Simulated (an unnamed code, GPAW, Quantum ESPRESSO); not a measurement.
# The valence band of NiSb as photoemission sees it

What would valence photoemission of NiSb look like, and what sets its shape?

Method: DFT, PBEsol, plane-wave PAW, default files, scalar-relativistic, in the first sound run; inputs show where later runs differ, in the unnamed code, Quantum ESPRESSO 7.5 and GPAW 26.7.0.

This is a report of a sequence of runs, with most program output left out.

The database entry behind the starting cell differs from later determinations by our own check (c about 0.3 % short), so it need not match the best structure at ambient conditions.

## Step 1: The structure

It takes space group P6_3/mmc (No. 194, hexagonal). Conventional cell: a = 3.928 Å, b = 3.928 Å, c = 5.120 Å, α = 90.00°, β = 90.00°, γ = 120.00°. Nearest to Sb lie 6 Ni at 2.60 Å. Nearest to Ni lie 2 Ni at 2.56 Å and 6 Sb at 2.60 Å. Farther neighbours are not listed.

## Step 2: Self-consistent run, DOS and bands

The base run gives the projected DOS, from which the spectra are built. The DOS is taken on a denser mesh than the density.

input.yaml reads:

```yaml
crystal:
  lattice:
    - [3.928, 0.0, 0.0]
    - [-1.964, 3.4017477861, 0.0]
    - [0.0, 0.0, 5.12]
  atoms:
    - { symbol: Sb, position: [0.6666666667, 0.3333333333, 0.75] }
    - { symbol: Sb, position: [0.3333333333, 0.6666666667, 0.25] }
    - { symbol: Ni, position: [0.0, 0.0, 0.5], spin: 1.0 }
    - { symbol: Ni, position: [0.0, 0.0, 0.0], spin: 1.0 }
magnetization:
  spin_polarized: true
kpoints:
  mp_grid: { grid: [12, 12, 8] }
  band_path:
    path:
      - [[0.0, 0.0, 0.0], [0.5, 0.0, 0.0], [0.333333, 0.333333, 0.0], [0.0, 0.0, 0.0], [0.0, 0.0, 0.5], [0.5, 0.0, 0.5], [0.333333, 0.333333, 0.5], [0.0, 0.0, 0.5]]
      - [[0.5, 0.0, 0.5], [0.5, 0.0, 0.0]]
      - [[0.333333, 0.333333, 0.5], [0.333333, 0.333333, 0.0]]
    npoints: 10
scf:
  occupations: { method: fermi_dirac, width: 0.05 }
  n_extra_bands: 12
hamiltonian:
  xc: pbesol
  pseudopotentials: { kind: paw }
output:
  forces: true
  stress: true
  dos:
    projected: true
    de: 0.05
    e_range: [-36, 12]
    nscf_kmesh: { grid: [18, 18, 12] }
  fatbands: true
```

Command:

```sh
$ dft run input.yaml --threads 4 --pin off --max-ram 8192MiB --backend cpu --events-out ev --progress --plain --runs-dir out
```

It took 29 s on 4 threads of Arm Neoverse V2, shared host; peak memory 0.89 GiB.

This step gave:

```yaml
free_energy: -24427.3567 eV
energy_at_zero_smearing: -24427.3493 eV
smearing_term_ts: 0.01490 eV
fermi_energy: 15.16 eV
symmetry_operations: 24
pressure: -1.971 GPa
zero_of_energy: Fermi level
share_of_occupied_states_in_no_projected_shell: 0.0095 of the occupied states in the window
dos_at_the_fermi_level: 1.958 states/eV/cell
```

The electronic bands at the labelled points (eV, zero at the Fermi level; # counts the bands kept):

```
    point  up #13  up #14  up #15  up #16  down #13  down #14  down #15  down #16
        Γ   -0.01    0.57    0.57    2.50     -0.01      0.57      0.57      2.50
  halfway   -1.32   -0.98   -0.32    0.83     -1.32     -0.98     -0.32      0.83
        M   -1.60   -1.38   -1.31   -0.36     -1.60     -1.38     -1.31     -0.36
  halfway   -1.51   -1.37   -1.32    0.12     -1.51     -1.37     -1.32      0.12
        K   -1.35   -1.35   -0.61   -0.61     -1.35     -1.35     -0.61     -0.61
  halfway   -1.32   -1.25   -0.39    1.80     -1.32     -1.25     -0.39      1.80
        Γ   -0.01    0.57    0.57    2.50     -0.01      0.57      0.57      2.50
  halfway   -0.27    1.18    1.18    2.46     -0.27      1.18      1.18      2.46
        A    0.24    0.24    2.08    2.08      0.24      0.24      2.08      2.08
  halfway   -0.71   -0.71    0.94    0.94     -0.71     -0.71      0.94      0.94
        L   -1.80   -1.80    0.20    0.20     -1.80     -1.80      0.20      0.20
  halfway   -1.66   -1.66   -0.79   -0.79     -1.66     -1.66     -0.79     -0.79
        H   -1.42   -1.42   -1.27   -1.27     -1.42     -1.42     -1.27     -1.27
  halfway   -0.76   -0.76   -0.35   -0.35     -0.76     -0.76     -0.35     -0.35
        A    0.24    0.24    2.08    2.08      0.24      0.24      2.08      2.08
jump to L   -1.80   -1.80    0.20    0.20     -1.80     -1.80      0.20      0.20
  halfway   -1.64   -1.50   -0.97    0.36     -1.64     -1.50     -0.97      0.36
        M   -1.60   -1.38   -1.31   -0.36     -1.60     -1.38     -1.31     -0.36
jump to H   -1.42   -1.42   -1.27   -1.27     -1.42     -1.42     -1.27     -1.27
  halfway   -1.41   -1.41   -1.05   -1.05     -1.41     -1.41     -1.05     -1.05
        K   -1.35   -1.35   -0.61   -0.61     -1.35     -1.35     -0.61     -0.61
```

Of the projections kept (Sb s, Sb p, Ni s, Ni d, not projected), the largest for each band there; the rest of the weight can lie on other orbitals:

```csv
point,up #13,up #14,up #15,up #16,down #13,down #14,down #15,down #16
Γ,Ni d 0.87,Sb p 0.84,Sb p 0.84,Sb p 0.67,Ni d 0.87,Sb p 0.84,Sb p 0.84,Sb p 0.67
M,Ni d 0.89,Ni d 0.99,Ni d 1.00,Ni d 0.71,Ni d 0.89,Ni d 0.99,Ni d 1.00,Ni d 0.71
K,Ni d 1.00,Ni d 1.00,Ni d 0.51,Ni d 0.51,Ni d 1.00,Ni d 1.00,Ni d 0.51,Ni d 0.51
Γ,Ni d 0.87,Sb p 0.84,Sb p 0.84,Sb p 0.67,Ni d 0.87,Sb p 0.84,Sb p 0.84,Sb p 0.67
A,Sb p 0.48,Sb p 0.48,Sb p 0.72,Sb p 0.72,Sb p 0.48,Sb p 0.48,Sb p 0.72,Sb p 0.72
L,Ni d 0.92,Ni d 0.92,Sb p 0.56,Sb p 0.56,Ni d 0.92,Ni d 0.92,Sb p 0.56,Sb p 0.56
```

The DOS has structure finer than the step of the table below, so its rows give means over 2 eV, whole bins alone (the curve runs from -30.7 to 9.62 eV). Peaks (eV: height): total -29.1: 105, -2.0: 17.4; Ni 3d -2.8: 7.26, -2.0: 16.5, -1.4: 10.1; Sb 5p -5.4: 1.41, -3.5: 2.03, -3.0: 2.26, 2.6: 1.12; Sb 5s -9.6: 2.31; Ni 4s -9.7: 0.191, -6.2: 0.313, -3.5: 0.243, 5.2: 0.755.

* holds the states left over by the projection beside any projected weight of its own. DOS against E, zero at the Fermi level; means over each step; values in states/eV/cell:

| E (eV) | total | Ni 3d | Sb 5p | Sb 5s | Ni 4s | Ni 4p* | Sb 4d |
| --- | --- | --- | --- | --- | --- | --- | --- |
| -28 | 0.659 | 2.5e-4 | 1.0e-4 | 1.6e-5 | 2.1e-4 | 7.4e-6 | 0.659 |
| -26 | 0 | 0 | 0 | 0 | 0 | 0 | 0 |
| -24 | 0 | 0 | 0 | 0 | 0 | 0 | 0 |
| -22 | 0 | 0 | 0 | 0 | 0 | 0 | 0 |
| -20 | 0 | 0 | 0 | 0 | 0 | 0 | 0 |
| -18 | 0 | 0 | 0 | 0 | 0 | 0 | 0 |
| -16 | 0 | 0 | 0 | 0 | 0 | 0 | 0 |
| -14 | 0.00165 | 0 | 1.8e-5 | 8.5e-4 | 7.8e-4 | 0 | 0 |
| -12 | 0.512 | 0.00296 | 0.0628 | 0.299 | 0.145 | 0.00138 | 1.2e-4 |
| -10 | 1.36 | 0.0697 | 0.139 | 1.03 | 0.110 | 0.00872 | 6.8e-4 |
| -8 | 0.131 | 0.00987 | 0.00516 | 0.112 | 0.00278 | 0.00177 | 0 |
| -6 | 1.22 | 0.165 | 0.793 | 0.0844 | 0.167 | 0.0115 | 9.8e-4 |
| -4 | 3.04 | 1.50 | 1.27 | 0.0823 | 0.133 | 0.0465 | 0.00248 |
| -2 | 7.50 | 6.46 | 0.752 | 0.0549 | 0.0839 | 0.149 | 0.00398 |
| 0 | 2.13 | 1.13 | 0.736 | 0.143 | 0.0426 | 0.0736 | 8.9e-4 |
| 2 | 1.65 | 0.382 | 0.974 | 0.0846 | 0.0899 | 0.116 | 7.0e-4 |
| 4 | 1.48 | 0.127 | 0.562 | 0.0283 | 0.359 | 0.400 | 7.5e-4 |
| 6 | 1.85 | 0.0499 | 0.320 | 0.0401 | 0.413 | 1.02 | 5.9e-4 |
| 8 | 2.21 | 0.0315 | 0.150 | 0.0175 | 0.130 | 1.88 | 1.9e-4 |

Simulated valence spectra by photon energy, shown to 13 eV, since a deeper line would dwarf them at some energies; the 100 % can be that line's tail at the edge; this run's widths, added to any smearing of the DOS itself: Gaussian 0.35 eV, Lorentzian 0.1 eV. Intensity against binding energy, zero at the Fermi level; values in % of the maximum within 13 eV:

| binding energy (eV) | 21.2 eV | 60 eV | 150 eV | 1486.7 eV | 9251.7 eV |
| --- | --- | --- | --- | --- | --- |
| -1 | 0.631 | 0.442 | 0.424 | 0.579 | 0.361 |
| 0 | 17.6 | 7.78 | 7.69 | 12.4 | 12.1 |
| 1 | 39.0 | 30.7 | 30.5 | 37.1 | 19.1 |
| 2 | 67.7 | 98.3 | 98.3 | 98.4 | 15.0 |
| 3 | 87.5 | 46.8 | 46.5 | 63.3 | 38.4 |
| 4 | 54.6 | 15.2 | 14.9 | 29.5 | 30.8 |
| 5 | 35.3 | 4.61 | 4.33 | 16.4 | 26.6 |
| 6 | 38.6 | 2.88 | 2.53 | 16.8 | 31.0 |
| 7 | 1.44 | 0.259 | 0.217 | 0.851 | 1.45 |
| 8 | 0.464 | 0.185 | 0.144 | 0.659 | 1.62 |
| 9 | 2.53 | 1.54 | 1.29 | 12.0 | 41.6 |
| 10 | 5.60 | 2.11 | 1.67 | 20.3 | 70.7 |
| 11 | 4.37 | 1.06 | 0.759 | 12.4 | 41.9 |
| 12 | - | 0.601 | 0.400 | 6.97 | 23.0 |

Maxima picked by a test of local sharpness, so broad peaks and shoulders can be missing; peaks within 0.45 eV of a curve's cut are left out. Valence peaks, by row:

| photon energy (eV) | binding energy (eV) | height (% of the maximum within 13 eV) | main shell | its share (%) |
| --- | --- | --- | --- | --- |
| 21.2 | 10.45 | 6.369 | Sb 5p | 91.7 |
| 21.2 | 9.6 | 6.915 | Sb 5p | 81.28 |
| 21.2 | 5.5 | 44.41 | Sb 5p | 95.08 |
| 21.2 | 3.55 | 73.77 | Sb 5p | 78.12 |
| 21.2 | 2.8 | 100 | Sb 5p | 64.8 |
| 21.2 | 1.95 | 68.73 | Ni 3d | 83.86 |
| 21.2 | 1.45 | 53.5 | Ni 3d | 73.14 |
| 60 | 29.1 | 1805 | Sb 4d | 99.99 |
| 60 | 2.75 | 60.65 | Ni 3d | 98.36 |
| 60 | 2 | 100 | Ni 3d | 99.5 |
| 150 | 29.1 | 5.456 | Sb 4d | 96.55 |
| 150 | 2.75 | 60.32 | Ni 3d | 99.23 |
| 150 | 2 | 100 | Ni 3d | 99.84 |
| 1487 | 29.1 | 3080 | Sb 4d | 99.99 |
| 1487 | 9.6 | 28.9 | Sb 5s | 85.43 |
| 1487 | 5.45 | 19.03 | Sb 5p | 63.44 |
| 1487 | 3.5 | 45.22 | Ni 3d | 57.9 |
| 1487 | 2.8 | 77.84 | Ni 3d | 72.77 |
| 1487 | 1.95 | 100 | Ni 3d | 94.87 |
| 9252 | 29.1 | 891.9 | Sb 4d | 99.92 |
| 9252 | 9.6 | 100 | Sb 5s | 94.63 |
| 9252 | 5.5 | 32.87 | Sb 5p | 63.78 |
| 9252 | 4.6 | 29.58 | Sb 5p | 62.54 |
| 9252 | 3.6 | 37.62 | Sb 5p | 76.45 |
| 9252 | 2.8 | 42.13 | Sb 5p | 76.37 |
| 9252 | 0.3 | 21.13 | Sb 5p | 56.12 |

Shapes are the site's partial DOS without matrix elements, which overweights lines from ligand s bands. The intensity, Ni L-alpha by emission energy less the core level's binding energy, zero at the Fermi level; read off at these points:

emission energy less the core level's binding energy (eV), intensity, Ni L-alpha (% of the unpolarised maximum) and a bar:
```
      -30        0.0 
      -29        0.1 
      -28        0.0 
      -27        0.0 
      -26        0.0 
      -25        0.0 
      -24        0.0 
      -23        0.0 
      -22        0.0 
      -21        0.1 
      -20        0.1 
      -19        0.1 
      -18        0.1 
      -17        0.1 
      -16        0.1 
      -15        0.1 
      -14        0.1 
      -13        0.2 
      -12        0.3 
      -11        0.5 
      -10        1.2 
       -9        1.3 
       -8        0.8 
       -7        1.2 
       -6        3.7 #
       -5        7.4 ##
       -4       21.3 ######
       -3       55.3 #################
       -2       98.9 ##############################
       -1       43.3 #############
        0       12.7 ####
        1        2.6 #
```

Sums over each group's atoms; left-over states aren't shared out by site. Site centres, by row:

| group | element | shell | occupied states | centre of occupied part (eV) | centre up to the window's top (eV) |
| --- | --- | --- | --- | --- | --- |
| Sb1 | Sb | 5s | 3.439 | -9.11 | -7.559 |
| Sb1 | Sb | 5p | 6.746 | -4.063 | -1.046 |
| Sb1 | Sb | 4d | 19.99 | -29.1 | -29.09 |
| Ni3 | Ni | 4s | 1.335 | -7.053 | 0.4041 |
| Ni3 | Ni | 3d | 17.96 | -2.303 | -1.886 |

The spectra weight each projected shell by its atomic cross section (Dirac–Hartree–Slater) and angular factor, for linear light with the analyser at 10° from the polarisation. Broadening, on top of any smearing of the DOS itself: a Gaussian of 0.35 eV and a Lorentzian of 0.1 eV plus 0 times the binding energy (full widths), Fermi edge at 20 K. Curves are cut 10 eV under the photon energy, above any shell that the free atom's threshold puts out of reach, or at the lower edge of the window: 11.2 eV at 21.2 eV, 30.7 eV at 60 eV, 30.7 eV at 150 eV, 30.7 eV at 1486.7 eV and 30.7 eV at 9251.7 eV. A star in tables and legends marks shells that hold the states left over by the projection (0.9 % of the filled ones), a stand-in for orbitals that the files don't project on. Dipole terms alone, which is rough above 3 keV; no background, satellites or final-state effects.

Share of each shell in the spectrum's area (%), by photon energy:

| shell | 21.2 eV | 60 eV | 150 eV | 1486.7 eV | 9251.7 eV |
| --- | --- | --- | --- | --- | --- |
| Sb 5s | 0.1 | 0.4 | 1.4 | 3.1 | 26.8 |
| Sb 5p | 67.7 | 0.2 | 0.6 | 3.8 | 14.7 |
| Sb 4d | 0.0 | 81.9 | 1.3 | 82.6 | 53.8 |
| Ni 4s | 0.4 | 0.1 | 0.4 | 0.6 | 3.3 |
| Ni 3d | 31.2 | 17.5 | 96.2 | 9.9 | 1.4 |

Cross sections used, in Mb an electron:

```
shell  21.2 eV  60 eV  150 eV  1486.7 eV  9251.7 eV
Sb 5s    0.016  0.056   0.023     7.3e-4     2.1e-5
Sb 5p     0.97  0.038   0.010     5.0e-4     7.5e-6
Sb 4d        -    4.8   0.035     0.0043     1.2e-5
Ni 4s    0.034  0.043   0.015     3.6e-4     6.7e-6
Ni 3d     0.56    1.1    0.45     6.8e-4     4.6e-7
```

The starting moments died away, so the state found is non-magnetic. At the Fermi level the DOS is 1.96 states/eV a cell, and on the broadened curves Ni 3d holds 50 % of the total there.

## Step 3: With spin–orbit coupling

This step: DFT, PBEsol, plane-wave PAW, default files, with spin-orbit coupling (unnamed code).

Spin–orbit coupling splits and shifts levels of heavy atoms, so the bands are solved again with spinors.

input.yaml: that of step 2 with these lines changed.

```diff
@@ -8,6 +8,7 @@
     - { symbol: Sb, position: [0.3333333333, 0.6666666667, 0.25] }
-    - { symbol: Ni, position: [0.0, 0.0, 0.5], spin: 1.0 }
-    - { symbol: Ni, position: [0.0, 0.0, 0.0], spin: 1.0 }
+    - { symbol: Ni, position: [0.0, 0.0, 0.5], spin: 1.0, spin_axis: [0, 0, 1] }
+    - { symbol: Ni, position: [0.0, 0.0, 0.0], spin: 1.0, spin_axis: [0, 0, 1] }
 magnetization:
-  spin_polarized: true
+  noncollinear: true
+  spin_orbit: true
 kpoints:
@@ -22,6 +23,6 @@
   occupations: { method: fermi_dirac, width: 0.05 }
-  n_extra_bands: 12
+  n_extra_bands: 24
 hamiltonian:
   xc: pbesol
-  pseudopotentials: { kind: paw }
+  pseudopotentials: { kind: paw_fr }
 output:
@@ -34,2 +35,3 @@
     nscf_kmesh: { grid: [18, 18, 12] }
+    method: { smearing: { sigma: 0.08, scheme: gaussian } }
   fatbands: true
```

Run time: 4 min. Hardware: 4 threads; peak memory 1.7 GiB.

Numbers from this step:

- free energy: -24432.6580 eV
- energy at zero smearing: -24432.6504 eV
- smearing term TS: 0.01517 eV
- Fermi energy: 15.15 eV
- symmetry operations: 12
- pressure: -1.951 GPa
- DOS at the Fermi level: 2.004 states/eV/cell

Electronic bands along the path, in eV, zero at the Fermi level; # counts the bands kept:

```csv
point,#25,#26,#27,#28,#29,#30,#31,#32
Γ,-0.01,-0.01,0.27,0.27,0.80,0.80,2.37,2.37
halfway,-1.29,-1.29,-0.98,-0.98,-0.32,-0.32,0.84,0.84
M,-1.59,-1.59,-1.39,-1.39,-1.29,-1.29,-0.35,-0.35
halfway,-1.50,-1.50,-1.38,-1.38,-1.29,-1.29,0.13,0.13
K,-1.39,-1.39,-1.30,-1.30,-0.65,-0.65,-0.56,-0.56
halfway,-1.33,-1.33,-1.21,-1.21,-0.39,-0.39,1.72,1.72
Γ,-0.01,-0.01,0.27,0.27,0.80,0.80,2.37,2.37
halfway,-0.26,-0.26,0.89,0.89,1.40,1.40,2.30,2.30
A,0.22,0.22,0.22,0.22,1.91,1.91,1.91,1.91
halfway,-0.70,-0.70,-0.70,-0.70,0.90,0.90,0.90,0.90
L,-1.76,-1.76,-1.76,-1.76,0.19,0.19,0.19,0.19
halfway,-1.65,-1.65,-1.62,-1.62,-0.79,-0.79,-0.78,-0.78
H,-1.41,-1.41,-1.39,-1.39,-1.29,-1.29,-1.23,-1.23
halfway,-0.77,-0.77,-0.74,-0.74,-0.36,-0.36,-0.33,-0.33
A,0.22,0.22,0.22,0.22,1.91,1.91,1.91,1.91
jump to L,-1.76,-1.76,-1.76,-1.76,0.19,0.19,0.19,0.19
halfway,-1.63,-1.63,-1.49,-1.49,-0.96,-0.96,0.37,0.37
M,-1.59,-1.59,-1.39,-1.39,-1.29,-1.29,-0.35,-0.35
jump to H,-1.41,-1.41,-1.39,-1.39,-1.29,-1.29,-1.23,-1.23
halfway,-1.42,-1.42,-1.37,-1.37,-1.09,-1.09,-1.00,-1.00
K,-1.39,-1.39,-1.30,-1.30,-0.65,-0.65,-0.56,-0.56
```

Of the projections kept (Sb s, Sb p, Ni s, Ni d, not projected), the largest for each band there; the rest of the weight can lie on other orbitals:

```csv
point,#25,#26,#27,#28,#29,#30,#31,#32
Γ,Ni d 0.87,Ni d 0.87,Sb p 0.86,Sb p 0.86,Sb p 0.82,Sb p 0.82,Sb p 0.64,Sb p 0.64
M,Ni d 0.89,Ni d 0.89,Ni d 0.99,Ni d 0.99,Ni d 1.00,Ni d 1.00,Ni d 0.71,Ni d 0.71
K,Ni d 0.99,Ni d 0.99,Ni d 0.99,Ni d 0.99,Ni d 0.49,Ni d 0.49,Ni d 0.52,Ni d 0.52
Γ,Ni d 0.87,Ni d 0.87,Sb p 0.86,Sb p 0.86,Sb p 0.82,Sb p 0.82,Sb p 0.64,Sb p 0.64
A,Sb p 0.48,Sb p 0.48,Sb p 0.48,Sb p 0.48,Sb p 0.69,Sb p 0.69,Sb p 0.69,Sb p 0.69
L,Ni d 0.93,Ni d 0.93,Ni d 0.93,Ni d 0.93,Sb p 0.55,Sb p 0.55,Sb p 0.55,Sb p 0.55
```

Side by side:

| quantity | this run | base run | difference |
| --- | --- | --- | --- |
| DOS at the Fermi level (states/eV/cell) | 2.0039 | 1.9584 | 0.0455 |

No moment survives the cycle: this start ends non-magnetic.

## Step 4: Antiparallel moments

This step: DFT, PBEsol, plane-wave PAW, default files, scalar-relativistic (unnamed code).

The spectrum can hang on the magnetic order, so an antiparallel start is tried.

input.yaml: that of step 3 with these lines changed.

```diff
@@ -8,7 +8,6 @@
     - { symbol: Sb, position: [0.3333333333, 0.6666666667, 0.25] }
-    - { symbol: Ni, position: [0.0, 0.0, 0.5], spin: 1.0, spin_axis: [0, 0, 1] }
-    - { symbol: Ni, position: [0.0, 0.0, 0.0], spin: 1.0, spin_axis: [0, 0, 1] }
+    - { symbol: Ni, position: [0.0, 0.0, 0.5], spin: 1.0 }
+    - { symbol: Ni, position: [0.0, 0.0, 0.0], spin: -1.0 }
 magnetization:
-  noncollinear: true
-  spin_orbit: true
+  spin_polarized: true
 kpoints:
@@ -23,6 +22,6 @@
   occupations: { method: fermi_dirac, width: 0.05 }
-  n_extra_bands: 24
+  n_extra_bands: 12
 hamiltonian:
   xc: pbesol
-  pseudopotentials: { kind: paw_fr }
+  pseudopotentials: { kind: paw }
 output:
@@ -35,3 +34,2 @@
     nscf_kmesh: { grid: [18, 18, 12] }
-    method: { smearing: { sigma: 0.08, scheme: gaussian } }
   fatbands: true
```

Elapsed: 63 s, on 4 threads; peak memory 1.2 GiB; 4.1 min of CPU time.

Numbers from this step:

```yaml
free_energy: -24427.3567 eV
energy_at_zero_smearing: -24427.3493 eV
smearing_term_ts: 0.01490 eV
fermi_energy: 15.16 eV
pressure: -1.971 GPa
dos_at_the_fermi_level: 1.958 states/eV/cell
```

The electronic bands at the labelled points (eV, zero at the Fermi level; # counts the bands kept):

(Unchanged from step 2.)

Of the projections kept (Sb s, Sb p, Ni s, Ni d, not projected), the largest for each band there; the rest of the weight can lie on other orbitals:

(Unchanged from step 2.)

Maxima picked by a test of local sharpness, so broad peaks and shoulders can be missing; peaks within 0.45 eV of a curve's cut are left out. Valence peaks, by row:

| photon energy (eV) | binding energy (eV) | height (% of the maximum within 13 eV) | main shell | its share (%) |
| --- | --- | --- | --- | --- |
| 21.2 | 5.5 | 43.72 | Sb 5p | 94.76 |
| 21.2 | 3.55 | 75.01 | Sb 5p | 78.73 |
| 21.2 | 2.8 | 100 | Sb 5p | 65.98 |
| 21.2 | 1.95 | 70.7 | Ni 3d | 80.72 |
| 21.2 | 0.35 | 37.49 | Sb 5p | 73.15 |
| 100 | 29.1 | 53.71 | Sb 4d | 99.91 |
| 100 | 2.75 | 59.1 | Ni 3d | 99.29 |
| 100 | 1.95 | 100 | Ni 3d | 99.77 |
| 1487 | 29.1 | 641.6 | Sb 4d | 99.98 |
| 1487 | 9.65 | 23.15 | Sb 5s | 81.12 |
| 1487 | 5.45 | 19.27 | Sb 5p | 59.42 |
| 1487 | 2.75 | 76.17 | Ni 3d | 72.33 |
| 1487 | 1.95 | 100 | Ni 3d | 93.67 |
| 2150 | 29.1 | 895.6 | Sb 4d | 99.98 |
| 2150 | 9.65 | 44.92 | Sb 5s | 84.91 |
| 2150 | 5.45 | 33.37 | Sb 5p | 65.35 |
| 2150 | 3.5 | 61.57 | Sb 5p | 50.17 |
| 2150 | 2.8 | 91.98 | Ni 3d | 56 |
| 2150 | 1.95 | 100 | Ni 3d | 88.48 |
| 8048 | 29.1 | 306.3 | Sb 4d | 99.91 |
| 8048 | 9.65 | 100 | Sb 5s | 93.08 |
| 8048 | 5.5 | 44.91 | Sb 5p | 63.13 |
| 8048 | 4.55 | 42.19 | Sb 5p | 63.91 |
| 8048 | 3.6 | 53.82 | Sb 5p | 75.21 |
| 8048 | 2.85 | 60.51 | Sb 5p | 75.07 |
| 8048 | 0.3 | 32.82 | Sb 5p | 56.9 |

Spectra as before, but with a recipe of its own (widths, and in some runs the light), which changes peak heights and what is resolved: Gaussian 0.35 eV, Lorentzian 0.05 eV plus 0.05 times the binding energy, linear light, analyser at 0°, Fermi edge at 300 K; some photon energies differ too.

Side by side:

| quantity | this run | base run | difference |
| --- | --- | --- | --- |
| DOS at the Fermi level (states/eV/cell) | 1.9585 | 1.9584 | 1.0e-4 |

No moment survives the cycle: this start ends non-magnetic.

[end of part 1 of 3]

[Logs are printed without paths, hosts, clocks, repeated set-up lines and the standing remarks that a program may print on its own settings, such as how far it seeks lower states.]

[Hosts, paths, dates, database ids (printed as entryN), source tags and the programs' standing remarks are cut or masked in the printed files.]

[Maps of the electrostatic potential energy from the unnamed code leave out the sawtooth potential of an applied field or a dipole correction, so their vacuum need not be flat; work functions include it.]

[Peak lists hold at most the 14 tallest peaks of each spectrum; further lines can be left out.]
